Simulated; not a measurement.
# The vacancy V_F (site 2) in YF3 (Pnma) at charge +1

Wanted: the geometry of V_F (site 2) at charge +1 in YF3 (Pnma), and the states that it brings. We take a cell of 64 host atoms with 1 F taken out.

Program: an electronic-structure code. Level of theory: plane-wave PAW DFT, PBEsol and r2SCAN; relaxation and single points of a defect supercell at fixed charge in a uniform background. Results are calculated unless marked as measured.

## (1) Starting point

The cell holds 63 atoms: 16 Y and 47 F. Cell: a = 9.320 Å, b = 9.320 Å, c = 8.738 Å, α = 90.0°, β = 90.0°, γ = 85.6°. It derives from YF3 (space group Pnma). Nearest the centre at fractional (0.614, 0.449, 0.689): Y36 at 2.28 Å, Y40 at 2.28 Å, Y37 at 2.30 Å, F47 at 2.50 Å, F42 at 2.56 Å, F22 at 2.57 Å, F28 at 2.58 Å, F59 at 2.58 Å. The cell carries charge +1.

As a file:

```xyz
63
Lattice="6.3310 6.8394 0.0000 -6.3310 6.8394 0.0000 0.0000 0.0000 8.7381" Properties=species:S:1:pos:R:3 pbc="T T T"
Y    -2.3368    5.1295    4.1010
Y     3.9943    5.1295    4.1010
Y    -0.8287    1.7098    1.9165
Y    -0.8287    8.5492    1.9165
Y     0.8287    5.1295    2.4525
Y     0.8287   11.9689    2.4525
Y    -3.9943    8.5492    0.2680
Y     2.3368    8.5492    0.2680
F     1.0450    2.9878    1.6515
F     1.0450    9.8272    1.6515
F     2.1205    3.8515    3.8360
F     2.1205   10.6909    3.8360
F    -2.1205    7.2712    0.5330
F     4.2105    7.2712    0.5330
F    -1.0450    6.4075    2.7175
F     5.2860    6.4075    2.7175
F    -3.0192    8.5492    2.5753
F     3.3118    8.5492    2.5753
F    -0.1463    5.1295    0.3908
F    -0.1463   11.9689    0.3908
F     0.1463    1.7098    3.9782
F     0.1463    8.5492    3.9782
F    -3.3118    5.1295    1.7937
F     3.0192    5.1295    1.7937
F    -5.2860    7.2712    1.6515
F     1.0450    7.2712    1.6515
F    -4.2105    6.4075    3.8360
F     2.1205    6.4075    3.8360
F    -2.1205    2.9878    0.5330
F    -2.1205    9.8272    0.5330
F    -1.0450    3.8515    2.7175
F    -1.0450   10.6909    2.7175
Y    -2.3368    5.1295    8.4700
Y     3.9943    5.1295    8.4700
Y    -0.8287    1.7098    6.2855
Y    -0.8287    8.5492    6.2855
Y     0.8287    5.1295    6.8216
Y     0.8287   11.9689    6.8216
Y    -3.9943    8.5492    4.6370
Y     2.3368    8.5492    4.6370
F     1.0450    2.9878    6.0206
F     1.0450    9.8272    6.0206
F     2.1205    3.8515    8.2051
F     2.1205   10.6909    8.2051
F    -2.1205    7.2712    4.9020
F     4.2105    7.2712    4.9020
F    -1.0450    6.4075    7.0865
F     5.2860    6.4075    7.0865
F    -3.0192    8.5492    6.9444
F     3.3118    8.5492    6.9444
F    -0.1463    5.1295    4.7598
F    -0.1463   11.9689    4.7598
F     0.1463    1.7098    8.3472
F     0.1463    8.5492    8.3472
F    -3.3118    5.1295    6.1627
F     3.0192    5.1295    6.1627
F    -5.2860    7.2712    6.0206
F    -4.2105    6.4075    8.2051
F     2.1205    6.4075    8.2051
F    -2.1205    2.9878    4.9020
F    -2.1205    9.8272    4.9020
F    -1.0450    3.8515    7.0865
F    -1.0450   10.6909    7.0865
```

Known beforehand: the electronic dielectric constant, (2.82, 2.74, 2.68), and the static one, (10.04, 9.91, 15.72), computed on the host (DFPT, PBEsol).

The cell's shortest repeat is 8.7 Å.

## (2) Relaxation, PBEsol

The atoms start from small random displacements. Forces are taken at the zone centre alone. The cell holds 1 electron fewer than the neutral one, with a uniform background that keeps it neutral on the whole.

Input file qp1.relax/input.yaml:

```yaml
crystal:
  lattice:
    - [6.33103599, 6.83936157, 0.0]
    - [-6.33103599, 6.83936157, 0.0]
    - [0.0, 0.0, 4.36903083]
  atoms:
    - { symbol: "Y", position: [0.19045052, 0.55954948, 0.93865484] }
    - { symbol: "Y", position: [0.69045052, 0.05954948, 0.93865484] }
    - { symbol: "Y", position: [0.05954948, 0.19045052, 0.43865484] }
    - { symbol: "Y", position: [0.55954948, 0.69045052, 0.43865484] }
    - { symbol: "Y", position: [0.44045052, 0.30954948, 0.56134516] }
    - { symbol: "Y", position: [0.94045052, 0.80954948, 0.56134516] }
    - { symbol: "Y", position: [0.30954948, 0.94045052, 0.06134516] }
    - { symbol: "Y", position: [0.80954948, 0.44045052, 0.06134516] }
    - { symbol: F, position: [0.30095837, 0.13589914, 0.37800919] }
    - { symbol: F, position: [0.80095837, 0.63589913, 0.37800919] }
    - { symbol: F, position: [0.44904163, 0.11410086, 0.87800919] }
    - { symbol: F, position: [0.94904163, 0.61410087, 0.87800919] }
    - { symbol: F, position: [0.36410086, 0.69904163, 0.12199081] }
    - { symbol: F, position: [0.86410086, 0.19904163, 0.12199081] }
    - { symbol: F, position: [0.38589914, 0.55095837, 0.62199081] }
    - { symbol: F, position: [0.88589914, 0.05095837, 0.62199081] }
    - { symbol: F, position: [0.38655222, 0.86344778, 0.58945129] }
    - { symbol: F, position: [0.88655222, 0.36344778, 0.58945129] }
    - { symbol: F, position: [0.36344778, 0.38655222, 0.08945129] }
    - { symbol: F, position: [0.86344778, 0.88655222, 0.08945129] }
    - { symbol: F, position: [0.13655222, 0.11344778, 0.91054871] }
    - { symbol: F, position: [0.63655222, 0.61344778, 0.91054871] }
    - { symbol: F, position: [0.11344778, 0.63655222, 0.41054871] }
    - { symbol: F, position: [0.61344778, 0.13655222, 0.41054871] }
    - { symbol: F, position: [0.11410086, 0.94904163, 0.37800919] }
    - { symbol: F, position: [0.61410087, 0.44904163, 0.37800919] }
    - { symbol: F, position: [0.13589914, 0.80095837, 0.87800919] }
    - { symbol: F, position: [0.63589913, 0.30095837, 0.87800919] }
    - { symbol: F, position: [0.05095837, 0.38589914, 0.12199081] }
    - { symbol: F, position: [0.55095837, 0.88589914, 0.12199081] }
    - { symbol: F, position: [0.19904163, 0.36410086, 0.62199081] }
    - { symbol: F, position: [0.69904163, 0.86410086, 0.62199081] }
  supercell: [1, 1, 2]
  defects: [{ vacancy: 57 }]
total_charge: 1
basis:
  ecutwfc: 420
  xc_grid: 2
hamiltonian:
  xc: pbesol
kpoints:
  mp_grid: { grid: [1, 1, 1] }
scf:
  occupations: { method: fixed }
  max_iter: 80
output:
  forces: true
  charged_corrections: { epsilon: [2.82, 2.74, 2.68], static_epsilon: [10.04, 9.91, 15.72] }
relax:
  f_tol: 0.01
  max_steps: 80
  random_displacement: { seed: 5034 }
checkpoint:
  write: "../qp1.relax.run"
  compress: false
  write_wavefunctions: true
  write_every: 100000
```

Launch:

```bash
dft run input.yaml --threads 4 --pin off --max-ram 6594MiB --backend cpu --events-out ev --progress --plain --runs-dir out
```

Numbers of over 12 decimals in the logs are rounded to 6 here.

The log of the run:

```text
[... repeated set-up lines and file paths are left out, and long positions are rounded to six places ...]
Engine: dft, x86_64-unknown-linux-gnu
Pseudopotentials: kind: paw
Pseudopotential: Y, paw, valence charge 11, recommended cutoff 420 eV (normal), Y.paw
Pseudopotential: F, paw, valence charge 7, recommended cutoff 420 eV (normal), F.paw
Functional definition: PBEsol
  exchange = pbesol_x
  correlation = pbesol_c
Crystal: 63 atoms, lattice volume = 756.720 Å³
Basis set: ecut = 420 eV, 14795 PW (Γ), exchange–correlation on 128×128×120 points (8 copies of the dense FFT grid, shifted against one another)
Bands: 315, of which v1, the nominal top of the filled ones, is band 252 counted from 1 (251 counted from 0)
Symmetry: 1 space group operations
k-points: 1
Non-local potential: Y, projectors of the file, l = 0: 3, l = 1: 2, l = 2: 2, l = 3: 1
Non-local potential: F, projectors of the file, l = 0: 2, l = 1: 2, l = 2: 1
PAW form: soft (Blöchl's): semilocal exchange-correlation on the pseudo side does not see the compensation charge
PAW frozen core: Y, regenerated for the run's functional, and the local potential with it (the file was generated under x = pbe(κ = 0.804, μ = 0.219515), c = pbe(β = 0.066725))
PAW frozen core: F, regenerated for the run's functional, and the local potential with it (the file was generated under x = pbe(κ = 0.804, μ = 0.219515), c = pbe(β = 0.066725))
PAW one-centre angular grid: Y, 590 points (default); XC on 64 Gauss nodes
PAW one-centre angular grid: F, 110 points (default); XC on 64 Gauss nodes
Initial density: superposition of atomic densities (neutral atoms scaled as one to the charged cell's electrons: chi_scale 0, normalization atom), corrected by the library's trained network
Initial wavefunctions: pseudopotential atomic-orbital guess
Functional: x = pbesol(κ = 0.804, μ = 0.123457), c = pbesol(β = 0.046)
SCF iter   1: F=—  HF=-98479.567659 eV  |F-HF|=—  |Δ(HF+E_count)|=         —  Δρ=1.19e-2  dr2=1.03e0  ethr=1.77e-3  ⟨swp⟩=4.0  Hψ=864  notcnv=0  defer=61
preconditioner: auto → Resta (q_TF=auto, 2.550 Å⁻¹)  ε∞=3.8  [insulator: Δε(μ)=4.583 eV  Ē_g=17.465 eV  n_scr=218 (ndim 8)  ℏωp=29.3 eV  f_vac=0.033  ε∞_Penn≈3.8]
SCF iter   2: F=—  HF=-98479.331476 eV  |F-HF|=—  |Δ(HF+E_count)|=   2.36e-1  Δρ=2.96e-3  dr2=1.96e-1  ethr=2.04e-4  ⟨swp⟩=3.0  Hψ=480  notcnv=0  defer=61
SCF iter   3: F=—  HF=-98479.301225 eV  |F-HF|=—  |Δ(HF+E_count)|=   3.03e-2  Δρ=1.69e-3  dr2=7.64e-2  ethr=3.88e-5  ⟨swp⟩=4.0  Hψ=440  notcnv=0  defer=61
SCF iter   4: F=—  HF=-98479.293854 eV  |F-HF|=—  |Δ(HF+E_count)|=   7.37e-3  Δρ=5.18e-4  dr2=2.57e-3  ethr=1.52e-5  ⟨swp⟩=4.0  Hψ=513  notcnv=0  defer=61
SCF iter   5: F=—  HF=-98479.296135 eV  |F-HF|=—  |Δ(HF+E_count)|=   2.28e-3  Δρ=4.65e-4  dr2=9.66e-4  ethr=5.09e-7  ⟨swp⟩=3.0  Hψ=495  notcnv=0  defer=61
SCF iter   6: F=—  HF=-98479.297472 eV  |F-HF|=—  |Δ(HF+E_count)|=   1.34e-3  Δρ=9.92e-5  dr2=6.73e-5  ethr=1.92e-7  ⟨swp⟩=2.0  Hψ=550  notcnv=0  defer=61
SCF iter   7: F=—  HF=-98479.297556 eV  |F-HF|=—  |Δ(HF+E_count)|=   8.36e-5  Δρ=2.29e-5  dr2=4.81e-6  ethr=1.33e-8  ⟨swp⟩=2.0  Hψ=493  notcnv=0  defer=61
SCF iter   8: F=-98479.297563 eV  HF=-98479.297564 eV  |F-HF|=1.26e-6  |Δ(HF+E_count)|=   8.78e-6  Δρ=2.12e-5  dr2=1.98e-6  ethr=4.96e-10  ⟨swp⟩=4.0  Hψ=952  notcnv=0
SCF 1 converged in 8 iterations: F = -98479.297563 eV  dr2 = 1.98e-6
  greatest PAW one-centre occupation: 0.993 electrons in one spin orbital (limit 2), on the Y atom at site 4 (counted from 0), in its partial waves of l = 0
relax step   1: F+E_penalty+E_count = -98479.29756317 eV  Δ(F+E_penalty+E_count) = +0.000e0 eV  max|allowed force component| = 2.181e0 eV/Å  Δτ_max = 0.0000 Å  (8 SCF iters, dr2 threshold 2.50e-6 eV, accepted)
[... the SCF cycles and remarks between the steps are left out from here to the last step ...]
relax step   2: F+E_penalty+E_count = -98481.15699309 eV  Δ(F+E_penalty+E_count) = -1.859e0 eV  max|allowed force component| = 1.050e0 eV/Å  Δτ_max = 0.1971 Å  (7 SCF iters, dr2 threshold 1.00e-4 eV, accepted)
relax step   3: F+E_penalty+E_count = -98481.51624922 eV  Δ(F+E_penalty+E_count) = -3.593e-1 eV  max|allowed force component| = 4.039e-2 eV/Å  Δτ_max = 0.2000 Å  (5 SCF iters, dr2 threshold 6.89e-5 eV, accepted)
relax step   4: F+E_penalty+E_count = -98481.51626137 eV  Δ(F+E_penalty+E_count) = -1.215e-5 eV  max|allowed force component| = 4.061e-2 eV/Å  Δτ_max = 0.0000 Å  (5 SCF iters, accepted)
relax step   5: F+E_penalty+E_count = -98481.51825929 eV  Δ(F+E_penalty+E_count) = -1.998e-3 eV  max|allowed force component| = 4.814e-3 eV/Å  Δτ_max = 0.0117 Å  (6 SCF iters, dr2 threshold 1.03e-7 eV, accepted)
iter 1 solved again at ethr=1.24e-11 eV; its pass at ethr=3.10e-3 eV (dr2=6.23e-8 eV) is discarded
SCF iter   1: F=—  HF=-98481.518402 eV  |F-HF|=—  |Δ(HF+E_count)|=         —  Δρ=4.92e-6  dr2=6.31e-8  ethr=1.24e-11  ⟨swp⟩=2.0  Hψ=1000  notcnv=0  defer=58
SCF iter   2: F=—  HF=-98481.518259 eV  |F-HF|=—  |Δ(HF+E_count)|=   1.42e-4  Δρ=2.07e-6  dr2=1.37e-8  ethr=1.24e-11  ⟨swp⟩=5.0  Hψ=1084  notcnv=0
SCF iter   3: F=-98481.518259 eV  HF=-98481.518259 eV  |F-HF|=6.16e-9  |Δ(HF+E_count)|=   6.55e-9  Δρ=1.14e-6  dr2=4.33e-9  ethr=2.72e-12  ⟨swp⟩=1.0  Hψ=712  notcnv=0
SCF 6 converged in 3 iterations: F = -98481.518259 eV  dr2 = 4.33e-9
relax step   6: F+E_penalty+E_count = -98481.51825933 eV  Δ(F+E_penalty+E_count) = -3.190e-8 eV  max|allowed force component| = 4.816e-3 eV/Å  Δτ_max = 0.0000 Å  (3 SCF iters, accepted)
NSCF: frozen V_eff on 1 k-points
the band table was solved once a step of the walk had ended and its energy, with any forces and stress, was formed, with the checks that follow a solve (1339 applications of the Hamiltonian). They found nothing against the state; [...]
SCF converged after 3 iterations
Free energy (F): -98481.518259 eV
Harris-Foulkes:  -98481.518259 eV  (|F-HF|=6.16e-9)
Internal energy: -98481.518259 eV  (E = F + TS)
E sigma→0 (E₀):  -98481.518259 eV
Fermi energy:    5.484087 eV
--- Per-component energies (eV) ---
  E_band       = -2590.659297
  E_kinetic    = 14576.440273
  E_local      = -32686.143991  (includes V_loc(G=0)·N_el)
  E_nonlocal   = 4279.822390
  E_hartree    = 11585.752093
  E_xc         = -6463.768017
  E_vxc        = -7965.125628  (∫ρ·V_xc dr)
  E_paw        = -53477.278114  (= ΣΔE_a)
  E_vpaw       = -3967.252577  (= ΣTr[D̂ρ^β])
  E_aug_tail   = 0.096181  (compensation charges beyond the density's cutoff)
  E_ewald      = -36300.814243
  E_core_change = 4.375168  (= ΣΔE_core)
  E_smearing   = -0.000000  (= −TS)
  E_closure    = 0.000000  (closes the sum)
  E_deformation_potential = 16.824090  (in the stress; not in F)
  Σ components = -98481.518259   (vs F -98481.518259, Δ=0.00e0)
--- Forces (eV/Å), atoms counted from 1 ---
  atom   1  Y     -0.00059535    -0.00014165     0.00119339
  atom   2  Y     -0.00030380     0.00404853     0.00147805
  [... 19 atoms left out ...]
  atom  22  F     -0.00038307     0.00127078     0.00035135
  [... 5 atoms left out ...]
  atom  28  F      0.00002890    -0.00148371    -0.00043774
  [... 7 atoms left out ...]
  atom  36  Y      0.00325683    -0.00228429    -0.00249986
  atom  37  Y      0.00100268     0.00277807    -0.00055814
  [... 2 atoms left out ...]
  atom  40  Y     -0.00051727     0.00034228     0.00179237
  [... 1 atom left out ...]
  atom  42  F      0.00114820     0.00130186     0.00161501
  [... 4 atoms left out ...]
  atom  47  F     -0.00023006     0.00078472     0.00029754
  [... 2 atoms left out ...]
  atom  50  F      0.00074205    -0.00019530     0.00039320
  atom  51  F     -0.00046732    -0.00008408    -0.00029084
  [... 7 atoms left out ...]
  atom  59  F      0.00053942    -0.00045492    -0.00042611
  [... 4 atoms left out ...]
  max |Σ_I F_I| component: 2.12e-5 eV/Å
--- Charged-cell corrections in eV (Makov–Payne, q = +1.000 e, ε = [10.040, 9.910, 15.720]) ---
  F (periodic)     = -98481.518259  (uncorrected; the corrections below are reported, never added to it)
  E_corr1          = +0.187644  (monopole, q²α_M/2ε̄L, of the cell on which ε is isotropic)
  F Makov-Payne    = -98481.330615  (F + E_corr1; no measured alignment; for a localised charge, not one spread in a band: unchecked)
  no potential alignment in this run, which stands beside a crystal: run the host's input off dft write-host-input, and read the two finished runs by dft place-levels (neither reads a slab, a wire or a sheet, whose cell leaves a vacuum)
--- Band table (eV) ---
  k-point 0: bands = ["-33.1609", "-33.1113", "-33.0962", "-33.0867", [... 307 left out ...] "15.3896", "15.4139", "15.4568", "15.5102"]
--- Relaxed structure (6 steps of the walk, 6 accepted, 0 SCFs on fresh bases) ---
  F+E_penalty+E_count = -98481.51825933 eV   max|allowed force component| = 4.816e-3 eV/Å
  atoms:
    - { symbol: Y, position: [0.194949, 0.560050, 0.470455] }
    - { symbol: Y, position: [0.691811, 0.060890, 0.469015] }
    [... 19 atoms left out ...]
    - { symbol: F, position: [0.629074, 0.601455, 0.474359] }
    [... 5 atoms left out ...]
    - { symbol: F, position: [0.634901, 0.309713, 0.457077] }
    [... 7 atoms left out ...]
    - { symbol: Y, position: [0.558468, 0.705040, 0.721636] }
    - { symbol: Y, position: [0.430753, 0.296717, 0.785320] }
    [... 2 atoms left out ...]
    - { symbol: Y, position: [0.821353, 0.440347, 0.522417] }
    [... 1 atom left out ...]
    - { symbol: F, position: [0.792468, 0.625469, 0.694182] }
    [... 4 atoms left out ...]
    - { symbol: F, position: [0.417420, 0.534713, 0.797760] }
    [... 2 atoms left out ...]
    - { symbol: F, position: [0.878656, 0.365982, 0.784913] }
    - { symbol: F, position: [0.368763, 0.385659, 0.547115] }
    [... 7 atoms left out ...]
    - { symbol: F, position: [0.635569, 0.309949, 0.922131] }
    [... 4 atoms left out ...]
```

It took 20 s on 4 threads of Intel Xeon Platinum 8375C at 2.90GHz (Ice Lake), shared host; peak memory 1.1 GiB.

Relaxation path:

```tsv
step	energy less that of the first step (eV)	largest force component (eV/Å)
1	0.0000	2.1814
2	-1.8594	1.0497
3	-2.2187	0.0404
4	-2.2187	0.0406
5	-2.2207	0.0048
6	-2.2207	0.0048
```

The atoms that moved most (Å, from the sites as typed, ahead of the random displacement, the mean shift of all atoms taken out):

```tsv
atom	dx	dy	dz	length
F47	0.295	0.098	-0.116	0.331
F22	0.021	-0.140	0.167	0.219
F28	-0.069	0.046	0.158	0.179
F59	-0.067	0.053	-0.147	0.170
Y37	0.012	-0.161	0.041	0.166
F42	0.005	-0.136	0.045	0.143
Y36	-0.107	0.086	0.020	0.139
Y40	0.068	0.073	-0.072	0.123
```

The largest force component ends at 0.0048 eV/Å, within the tolerance of 0.01 eV/Å. The energy fell by 2.22 eV, counted from the randomly displaced start.

Neighbours of the ideal centre at the end:

```tsv
atom	distance (Å)
F47	2.162
F22	2.363
F28	2.407
F59	2.415
Y40	2.415
Y36	2.419
F42	2.427
Y37	2.453
```

(Continued in part 2 of 3.)

[Logs are printed without paths, hosts, clocks, repeated set-up lines and the standing remarks that a program may print on its own settings, such as how far it seeks lower states.]

[Hosts, paths, dates, database ids (printed as entryN), source tags and the programs' standing remarks are cut or masked in the printed files.]

[A defect's name tells the site on which it was built; relaxed atoms can leave that site.]

[For some hosts the program warned that the k-mesh of the response run may be too coarse for force constants and the static dielectric constant; such warnings are not shown here.]
